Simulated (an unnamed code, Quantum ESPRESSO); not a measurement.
# Mode couplings of BaSi2 (P-3m1) in a second program, part 2 of 2

Each step names its level of theory.

So far. Step 2 (Tight relaxation): The largest force is now 3.0e-4 eV/Å and the largest stress component 0.0025 GPa. Step 3 (Ground state with pw.x): With these potentials, mesh and smearing the cell is at 0.24 GPa. The relaxed cell has a = 4.032, c = 5.214 Å (conventional setting).

## (4) Second program, linear response: Fermi–Dirac smearing of 0.1 eV

Level of this step: DFT PBEsol, scalar-relativistic, plane waves, GBRV ultrasoft pseudopotentials (Quantum ESPRESSO).

ph.x gives each mode's frequency and linewidth; λ of a mode follows from Gaussian double-delta sums over the k mesh, here at four widths.

ph.in reads:

```
phonons and couplings
&INPUTPH
  prefix          = 'x'
  outdir          = './tmp'
  tr2_ph          = 1.0d-15
  fildyn          = 'x.dyn'
  fildvscf        = 'dvscf'
  ldisp           = .true.
  nq1             = 3
  nq2             = 3
  nq3             = 2
  electron_phonon = 'simple'
  el_ph_ngauss    = 0
  el_ph_sigma     = 0.00734986
  el_ph_nsigma    = 4
  alpha_mix(1)    = 0.5
  amass(1)        = 137.327
  amass(2)        = 28.085
/
```

On the command line:

```sh
$ OMP_NUM_THREADS=1 mpirun -n 8 ph.x -nk 8 -in ph.in > ph.x.log
```

The log of the run:

```text
[banner, memory and clock lines left out]
Program PHONON v.7.5

     ./tmp/x.save/

     IMPORTANT: XC functional enforced from input :
     Exchange-correlation= PBESOL
                           (   1   4  10   8   0   0   0)
     Any further DFT definition will be discarded
     Please, verify this is what you really want

     G-vector sticks info

     negative rho (up, down):  8.606E-02 0.000E+00
     Reading collected, re-writing distributed wavefunctions in ./tmp/

     Dynamical matrices for ( 3, 3, 2)  uniform grid of q-points
     (   6 q-points):
       N         xq(1)         xq(2)         xq(3)
       1   0.000000000   0.000000000   0.000000000
       2   0.000000000   0.000000000  -0.386636937
       3   0.000000000   0.384900179   0.000000000
       4   0.000000000   0.384900179  -0.386636937
       5   0.333333333   0.577350269   0.000000000
       6   0.333333333   0.577350269  -0.386636937

     Number and degeneracy of irreps per q-point
       N         xq(1)         xq(2)         xq(3)   N irreps
       1   0.000000000   0.000000000   0.000000000       6
        1   2   1   1   2   2
       2   0.000000000   0.000000000  -0.386636937       6
        1   2   1   1   2   2
       3   0.000000000   0.384900179   0.000000000       9
     No degeneracy
       4   0.000000000   0.384900179  -0.386636937       9
     No degeneracy
       5   0.333333333   0.577350269   0.000000000       6
        1   1   1   2   2   2
       6   0.333333333   0.577350269  -0.386636937       6
        1   1   1   2   2   2

     Saving dvscf to file. Distribute only q points, not irreducible representations.

     Calculation of q =    0.0000000   0.0000000   0.0000000

     phonons and couplings

     bravais-lattice index     =            4
     lattice parameter (alat)  =       7.6196  a.u.
     unit-cell volume          =     495.4377 (a.u.)^3
     number of atoms/cell      =            3
     number of atomic types    =            2
     kinetic-energy cut-off    =      45.0000  Ry
     charge density cut-off    =     360.0000  Ry
     convergence threshold     =      1.0E-15
     beta                      =       0.5000
     number of iterations used =            4
     Exchange-correlation= PBESOL
                           (   1   4  10   8   0   0   0)

     celldm(1)=    7.61957  celldm(2)=    0.00000  celldm(3)=    1.29320
     celldm(4)=    0.00000  celldm(5)=    0.00000  celldm(6)=    0.00000

     crystal axes: (cart. coord. in units of alat)
               a(1) = (  1.0000  0.0000  0.0000 )
               a(2) = ( -0.5000  0.8660  0.0000 )
               a(3) = (  0.0000  0.0000  1.2932 )

     reciprocal axes: (cart. coord. in units 2 pi/alat)
               b(1) = (  1.0000  0.5774 -0.0000 )
               b(2) = (  0.0000  1.1547  0.0000 )
               b(3) = (  0.0000 -0.0000  0.7733 )

     Atoms inside the unit cell:

     Cartesian axes

     site n.  atom      mass           positions (alat units)
        1  Ba    137.3270   tau(    1) = (    0.00000    0.00000    0.00000  )
        2  Si     28.0850   tau(    2) = (   -0.00000    0.57735    0.56776  )
        3  Si     28.0850   tau(    3) = (    0.50000    0.28868    0.72545  )

     Computing dynamical matrix for
                    q = (   0.0000000   0.0000000   0.0000000 )

     13 Sym.Ops. (with q -> -q+G )

     G cutoff =  529.4244  (  56999 G-vectors)     FFT grid: ( 48, 48, 60)
     G cutoff =  264.7122  (  20191 G-vectors)  smooth grid: ( 36, 36, 45)

     number of k points=    62  Fermi-Dirac smearing, width (Ry)=  0.0073

     PseudoPot. # 1 for Ba read from file:
     ./pseudo/Ba.upf
     Pseudo is Ultrasoft + core correction, Zval = 10.0
     Using radial grid of  907 points,  7 beta functions with:
                l(1) =   0
                l(2) =   0
                l(3) =   1
                l(4) =   1
                l(5) =   2
                l(6) =   2
                l(7) =   3
     Q(r) pseudized with  6 coefficients,  rinner =    1.700   1.700   1.700
                                                       1.700   1.700   1.700
                                                       1.700

     PseudoPot. # 2 for Si read from file:
     ./pseudo/Si.upf
     Pseudo is Ultrasoft + core correction, Zval =  4.0
     Using radial grid of  899 points,  6 beta functions with:
                l(1) =   0
                l(2) =   0
                l(3) =   1
                l(4) =   1
                l(5) =   2
                l(6) =   2
     Q(r) pseudized with  8 coefficients,  rinner =    0.900   0.900   0.900
                                                       0.900   0.900

     Mode symmetry, D_3d (-3m)  point group:

     Atomic displacements:
     There are    6 irreducible representations

     Representation     1      1 modes -  To be done

     Representation     2      2 modes -  To be done

     Representation     3      1 modes -  To be done

     Representation     4      1 modes -  To be done

     Representation     5      2 modes -  To be done

     Representation     6      2 modes -  To be done

     Alpha used in Ewald sum =   2.8000

     negative rho (up, down):  8.606E-02 0.000E+00

     Representation #   1 mode #   1

     Self-consistent Calculation

     Pert. #  1: Fermi energy shift (Ry) =    -6.6894E-03    -1.9387E-26

      thresh= 1.000E-02 alpha_mix =  0.500 |ddv_scf|^2 =  3.347E-07

     Pert. #  1: Fermi energy shift (Ry) =    -3.5830E-02    -1.9387E-26

      thresh= 5.786E-05 alpha_mix =  0.500 |ddv_scf|^2 =  8.127E-08

     Pert. #  1: Fermi energy shift (Ry) =    -1.9395E-02    -1.9387E-26

      thresh= 2.851E-05 alpha_mix =  0.500 |ddv_scf|^2 =  1.120E-09

     Pert. #  1: Fermi energy shift (Ry) =    -1.7145E-02    -1.9387E-26

      thresh= 3.346E-06 alpha_mix =  0.500 |ddv_scf|^2 =  6.020E-11

     Pert. #  1: Fermi energy shift (Ry) =    -1.6856E-02    -1.9387E-26

      thresh= 7.759E-07 alpha_mix =  0.500 |ddv_scf|^2 =  2.811E-13

     Pert. #  1: Fermi energy shift (Ry) =    -1.6893E-02    -1.9387E-26

      thresh= 5.302E-08 alpha_mix =  0.500 |ddv_scf|^2 =  1.898E-14

     Pert. #  1: Fermi energy shift (Ry) =    -1.6907E-02    -1.9387E-26

      thresh= 1.378E-08 alpha_mix =  0.500 |ddv_scf|^2 =  9.386E-16

     End of self-consistent calculation

     Convergence has been achieved

     Representation #   2 modes #   2   3

     Self-consistent Calculation

     Pert. #  1: Fermi energy shift (Ry) =    -2.8912E-19     9.5662E-43
     Pert. #  2: Fermi energy shift (Ry) =    -8.6736E-19     5.7397E-42

      thresh= 1.000E-02 alpha_mix =  0.500 |ddv_scf|^2 =  3.200E-08

     Pert. #  1: Fermi energy shift (Ry) =    -8.6736E-19     9.5662E-42
[...]
Dense  grid:    56999 G-vectors     FFT dimensions: (  48,  48,  60)

     Smooth grid:    20191 G-vectors     FFT dimensions: (  36,  36,  45)

     The potential is recalculated from file :
     ./tmp/_ph0/x.q_6/x.save/charge-density

     negative rho (up, down):  8.606E-02 0.000E+00
     Starting wfcs are   21 atomic wfcs

     Band Structure Calculation
     Davidson diagonalization with overlap

     ethr =  5.56E-11,  avg # of iterations = 33.4

     End of band structure calculation

     Number of k-points >= 100: set verbosity='high' to print the bands.

     the Fermi energy is     9.1195 ev

     Writing config to output data dir ./tmp/_ph0/x.q_6/x.save/ :
     XML data file

     phonons and couplings

     bravais-lattice index     =            4
     lattice parameter (alat)  =       7.6196  a.u.
     unit-cell volume          =     495.4377 (a.u.)^3
     number of atoms/cell      =            3
     number of atomic types    =            2
     kinetic-energy cut-off    =      45.0000  Ry
     charge density cut-off    =     360.0000  Ry
     convergence threshold     =      1.0E-15
     beta                      =       0.5000
     number of iterations used =            4
     Exchange-correlation= PBESOL
                           (   1   4  10   8   0   0   0)

     celldm(1)=    7.61957  celldm(2)=    0.00000  celldm(3)=    1.29320
     celldm(4)=    0.00000  celldm(5)=    0.00000  celldm(6)=    0.00000

     crystal axes: (cart. coord. in units of alat)
               a(1) = (  1.0000  0.0000  0.0000 )
               a(2) = ( -0.5000  0.8660  0.0000 )
               a(3) = (  0.0000  0.0000  1.2932 )

     reciprocal axes: (cart. coord. in units 2 pi/alat)
               b(1) = (  1.0000  0.5774 -0.0000 )
               b(2) = (  0.0000  1.1547  0.0000 )
               b(3) = (  0.0000 -0.0000  0.7733 )

     Atoms inside the unit cell:

     Cartesian axes

     site n.  atom      mass           positions (alat units)
        1  Ba    137.3270   tau(    1) = (    0.00000    0.00000    0.00000  )
        2  Si     28.0850   tau(    2) = (   -0.00000    0.57735    0.56776  )
        3  Si     28.0850   tau(    3) = (    0.50000    0.28868    0.72545  )

     Computing dynamical matrix for
                    q = (   0.3333333   0.5773503  -0.3866369 )

      6 Sym.Ops. (no q -> -q+G )

     G cutoff =  529.4244  (  56999 G-vectors)     FFT grid: ( 48, 48, 60)
     G cutoff =  264.7122  (  20191 G-vectors)  smooth grid: ( 36, 36, 45)

     number of k points=   192  Fermi-Dirac smearing, width (Ry)=  0.0073

     PseudoPot. # 1 for Ba read from file:
     ./pseudo/Ba.upf
     Pseudo is Ultrasoft + core correction, Zval = 10.0
     Using radial grid of  907 points,  7 beta functions with:
[...]
l(6) =   2
                l(7) =   3
     Q(r) pseudized with  6 coefficients,  rinner =    1.700   1.700   1.700
                                                       1.700   1.700   1.700
                                                       1.700

     PseudoPot. # 2 for Si read from file:
     ./pseudo/Si.upf
     Pseudo is Ultrasoft + core correction, Zval =  4.0
     Using radial grid of  899 points,  6 beta functions with:
                l(1) =   0
                l(2) =   0
                l(3) =   1
                l(4) =   1
                l(5) =   2
                l(6) =   2
     Q(r) pseudized with  8 coefficients,  rinner =    0.900   0.900   0.900
                                                       0.900   0.900

     Mode symmetry, D_3 (32)    point group:

     Atomic displacements:
     There are    6 irreducible representations

     Representation     1      1 modes -  To be done

     Representation     2      1 modes -  To be done

     Representation     3      1 modes -  To be done

     Representation     4      2 modes -  To be done

     Representation     5      2 modes -  To be done

     Representation     6      2 modes -  To be done

     Alpha used in Ewald sum =   2.8000

     negative rho (up, down):  8.606E-02 0.000E+00

     Representation #   1 mode #   1

     Self-consistent Calculation

[...]
End of self-consistent calculation

     Convergence has been achieved

     Representation #   2 mode #   2

     Self-consistent Calculation

[...]
End of self-consistent calculation

     Convergence has been achieved

     Representation #   3 mode #   3

     Self-consistent Calculation

[...]
End of self-consistent calculation

     Convergence has been achieved

     Representation #   4 modes #   4   5

     Self-consistent Calculation

[...]
End of self-consistent calculation

     Convergence has been achieved

     Representation #   5 modes #   6   7

     Self-consistent Calculation

[...]
End of self-consistent calculation

     Convergence has been achieved

     Representation #   6 modes #   8   9

     Self-consistent Calculation

[...]
thresh= 1.354E-04 alpha_mix =  0.500 |ddv_scf|^2 =  3.596E-07

      thresh= 5.996E-05 alpha_mix =  0.500 |ddv_scf|^2 =  3.873E-09

      thresh= 6.223E-06 alpha_mix =  0.500 |ddv_scf|^2 =  1.308E-09

      thresh= 3.616E-06 alpha_mix =  0.500 |ddv_scf|^2 =  3.170E-11

      thresh= 5.630E-07 alpha_mix =  0.500 |ddv_scf|^2 =  6.975E-13

      thresh= 8.352E-08 alpha_mix =  0.500 |ddv_scf|^2 =  8.407E-14

      thresh= 2.899E-08 alpha_mix =  0.500 |ddv_scf|^2 =  1.275E-15

      thresh= 3.571E-09 alpha_mix =  0.500 |ddv_scf|^2 =  8.268E-17

     End of self-consistent calculation

     Convergence has been achieved

     Number of q in the star =    2
     List of q in the star:
          1   0.333333333   0.577350269  -0.386636937
          2  -0.333333333  -0.577350269   0.386636937

     Diagonalizing the dynamical matrix

     q = (    0.333333333   0.577350269  -0.386636937 )

 **************************************************************************
[...]
freq (    2) =       3.009852 [THz] =     100.397857 [cm-1]
     freq (    3) =       3.009852 [THz] =     100.397857 [cm-1]
     freq (    4) =       5.413478 [THz] =     180.574205 [cm-1]
     freq (    5) =       5.413478 [THz] =     180.574205 [cm-1]
     freq (    6) =       6.025702 [THz] =     200.995791 [cm-1]
     freq (    7) =       9.456059 [THz] =     315.420174 [cm-1]
     freq (    8) =       9.456059 [THz] =     315.420174 [cm-1]
     freq (    9) =      11.072227 [THz] =     369.329746 [cm-1]
 **************************************************************************

     Mode symmetry, D_3 (32)    point group:

     freq (   1-   1) =         88.0  [cm-1]   --> A_2
     freq (   2-   3) =        100.4  [cm-1]   --> E
     freq (   4-   5) =        180.6  [cm-1]   --> E
     freq (   6-   6) =        201.0  [cm-1]   --> A_1
     freq (   7-   8) =        315.4  [cm-1]   --> E
     freq (   9-   9) =        369.3  [cm-1]   --> A_2

     Gaussian Broadening:   0.007 Ry, ngauss=   0
     DOS =  9.106904 states/spin/Ry/Unit Cell at Ef=  9.130661 eV
     double delta at Ef = 49.691773
[...]
Gaussian Broadening:   0.015 Ry, ngauss=   0
     DOS =  7.791598 states/spin/Ry/Unit Cell at Ef=  9.120517 eV
     double delta at Ef = 89.664094
[...]
Gaussian Broadening:   0.022 Ry, ngauss=   0
     DOS =  7.371889 states/spin/Ry/Unit Cell at Ef=  9.116057 eV
     double delta at Ef = 82.423087
[...]
Gaussian Broadening:   0.029 Ry, ngauss=   0
     DOS =  7.311452 states/spin/Ry/Unit Cell at Ef=  9.117095 eV
     double delta at Ef = 82.244468
[...]
lambda(    2)=  0.0118   gamma=    0.75 GHz
     lambda(    3)=  0.0118   gamma=    0.75 GHz
     lambda(    4)=  0.0366   gamma=    7.48 GHz
     lambda(    5)=  0.0366   gamma=    7.48 GHz
     lambda(    6)=  0.0038   gamma=    0.96 GHz
     lambda(    7)=  0.0212   gamma=   13.26 GHz
     lambda(    8)=  0.0212   gamma=   13.26 GHz
     lambda(    9)=  0.0463   gamma=   39.67 GHz
```

This step gave:

| Item | Value |
| --- | --- |
| highest frequency, solved or plainly interpolated | 417.3 cm⁻¹ |
| omega log against width | 22.16, 22.7, 22.16, 21.58 meV, at widths 0.1 to 0.4 eV |

As ph.x prints them, no sum rule imposed; at the zone centre the sum is no linewidth. Double-delta sums, the first 40 of 54 rows:

```csv
q1,q2,q3,star,mode,omega (meV),"lambda_q, sigma 0.1 eV","lambda_q, sigma 0.2 eV","lambda_q, sigma 0.3 eV","lambda_q, sigma 0.4 eV",half width at sigma 0.2 (meV)
0,0,0,1,1,-0.449,0,0,0,0,0
0,0,0,1,2,-0.449,0,0,0,0,0
0,0,0,1,3,-0.2616,0,0,0,0,0
0,0,0,1,4,17.95,0,0.0022,0.0111,0.0182,0.001282
0,0,0,1,5,17.95,0,0.0022,0.0111,0.0182,0.001282
0,0,0,1,6,21.42,0,0.0061,0.0386,0.0673,0.005046
0,0,0,1,7,24.23,1.814,0.9614,0.6405,0.4853,1.016
0,0,0,1,8,51,0.2227,0.1247,0.0823,0.0618,0.5837
0,0,0,1,9,51,0.2227,0.1247,0.0823,0.0618,0.5837
0,0,-0.5,1,1,10.09,0,0.0019,0.0042,0.0052,3.72e-4
0,0,-0.5,1,2,10.09,0,0.0019,0.0042,0.0052,3.72e-4
0,0,-0.5,1,3,10.7,1.00e-4,0.0483,0.1151,0.1439,0.009967
0,0,-0.5,1,4,15.74,0,0.002,0.005,0.0071,8.69e-4
0,0,-0.5,1,5,15.74,0,0.002,0.005,0.0071,8.69e-4
0,0,-0.5,1,6,21.43,0,9.00e-4,0.005,0.0094,7.44e-4
0,0,-0.5,1,7,25.32,2.00e-4,0.0864,0.1757,0.1942,0.09959
0,0,-0.5,1,8,51.74,0,0.0062,0.0139,0.0165,0.02978
0,0,-0.5,1,9,51.74,0,0.0062,0.0139,0.0165,0.02978
0,0.3333,0,6,1,9.874,0.0407,0.0272,0.0289,0.0331,0.004756
0,0.3333,0,6,2,9.969,0.0161,0.011,0.0094,0.0101,0.001985
0,0.3333,0,6,3,11.82,0.075,0.0399,0.0341,0.034,0.01001
0,0.3333,0,6,4,20.1,0.0098,0.007,0.007,0.0079,0.005087
0,0.3333,0,6,5,21.88,0.0284,0.0355,0.0498,0.0594,0.0306
0,0.3333,0,6,6,22.07,0.1367,0.0695,0.0575,0.0589,0.06092
0,0.3333,0,6,7,32.37,0.1319,0.0803,0.0618,0.0575,0.1514
0,0.3333,0,6,8,46.78,0.0322,0.0306,0.0316,0.0318,0.1206
0,0.3333,0,6,9,48.03,0.0263,0.0168,0.0162,0.0165,0.06989
0,0.3333,-0.5,6,1,9.414,0.0151,0.0153,0.0189,0.0207,0.00244
0,0.3333,-0.5,6,2,9.44,0.0129,0.0258,0.0293,0.0327,0.004136
0,0.3333,-0.5,6,3,11.29,0.0258,0.0214,0.0199,0.0203,0.004921
0,0.3333,-0.5,6,4,20.31,0.008,0.0103,0.0093,0.0088,0.00761
0,0.3333,-0.5,6,5,22.11,0.0449,0.0702,0.0728,0.0754,0.0617
0,0.3333,-0.5,6,6,22.16,0.3623,0.1936,0.1577,0.1379,0.1711
0,0.3333,-0.5,6,7,32.64,0.0594,0.0536,0.0492,0.0493,0.1027
0,0.3333,-0.5,6,8,46.45,0.0277,0.0352,0.033,0.0331,0.1366
0,0.3333,-0.5,6,9,47.8,0.012,0.0279,0.0298,0.0278,0.1145
0.3333,0.3333,0,2,1,10.14,0.1927,0.114,0.1039,0.116,0.02109
0.3333,0.3333,0,2,2,10.14,0.1927,0.114,0.1039,0.116,0.02109
0.3333,0.3333,0,2,3,10.78,0,0.002,0.0042,0.0053,4.14e-4
0.3333,0.3333,0,2,4,22.28,0.2038,0.0792,0.0691,0.07,0.07072
```

Mean over the q mesh without its centre; few wavevectors enter, so none of the widths can be taken as converged. The coupling constant λ, lambda by Gaussian width:

```csv
Gaussian width (eV),"coupling constant λ, lambda"
0.100,0.522
0.200,0.375
0.300,0.356
0.400,0.360
```

λ runs from 0.522 at 0.1 eV to 0.360 at 0.4 eV.

## (5) Summary of results

```yaml
phonon_run_of_the_rows_without_a_label_of_their_own: PBEsol, q 3×3×2, k 9×9×6
coupling_lambda_by_gaussian_sums_at_0p2_ev_quantum_espresso_gbrv_cutoff_612_ev_q_3x3x2_k_9x9x6: 0.375
```

In words: Under gradient-corrected functionals ph.x can misplace modes where the density is low; no frozen-phonon run checks these frequencies. In the last run that gave them, λ from the Gaussian sums still varies by a factor of 1.5 between widths of 0.1 and 0.4 eV; these sums hold few wavevectors and leave out the zone centre.

[Logs are printed without paths, hosts, clocks, repeated set-up lines and the standing remarks that a program may print on its own settings, such as how far it seeks lower states.]

[Hosts, paths, dates, database ids (printed as entryN), source tags and the programs' standing remarks are cut or masked in the printed files.]
